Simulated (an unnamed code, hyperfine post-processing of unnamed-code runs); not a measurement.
# A contact shift by hand: 7Li in Li2MnSiO4

A spin-polarised calculation (DFT, r2SCAN, plane-wave PAW, default files (PAW set soft_2), collinear spin, scalar-relativistic; the unnamed code) with all Mn moments parallel (S = 2.5 each) puts a spin density ρ↑ − ρ↓ of -0.01189 e/Å³, counted along the moments, at one Li nucleus (4 Mn through links of 99° (4)). Take g = 2, spin-only moments and Θ = 0 K (a pure Curie law); γ/2π of 7Li is 16.5483 MHz/T.

**Task.** Find the contact field, the hyperfine constant and the contact shift at 320 K and 360 K, supposing that the crystal is a paramagnet with these local moments at both.

1. A spin density ρ_s carries a moment density μB ρ_s, and the contact field is B_c = (2μ₀/3) μB ρ_s. For 1 e/Å³ that is 7.769 T, so B_c = -0.09237 T.

2. With H = A S·I summed over the ions, A = γB_c/(2πS) = 16.5483 × −0.09237 / 2.5 = -0.611 MHz.

3. In a field B0 the paramagnet reaches only a fraction of saturation, M/M_sat = g μB (S + 1) B0 / [3 k_B (T − Θ)]. At 320 K this is 4.8979e-03 per tesla, or 4.60 % at 9.4 T.

4. The shift is that fraction of B_c over B0, so B0 drops out: δ = -0.09237 × 4.8979e-03 × 10⁶ = -452 ppm at 320 K.

5. At 360 K it scales by (320 − Θ)/(360 − Θ) = 0.889, to -402 ppm.

6. The sign says that the spin at the nucleus is opposite to the Mn moments, as where spin polarisation outweighs delocalisation. Over this level and the 2 others of the session's ladder with the same moment and an open gap (any hybrids aside), the field runs from -0.0924 to -0.0223 T. The flip reverses only 2 of the 4 nearest couplings; if all are alike and farther ones are small, Θ would be near -59 K, and at 320 K every shift would be 0.84 times the value at Θ = 0. Orbital and pseudocontact parts are not included.

Run time: 38 s on 4 threads of Intel Xeon 6975P-C (Granite Rapids), shared host (unnamed code, SCF and fields at the nuclei, r2SCAN, spin-polarised, Li2MnSiO4, 16 atoms, k-mesh 3×6×6, cutoff 500 eV).

[Hosts, paths, dates, database ids (printed as entryN), source tags and the programs' standing remarks are cut or masked in the printed files.]
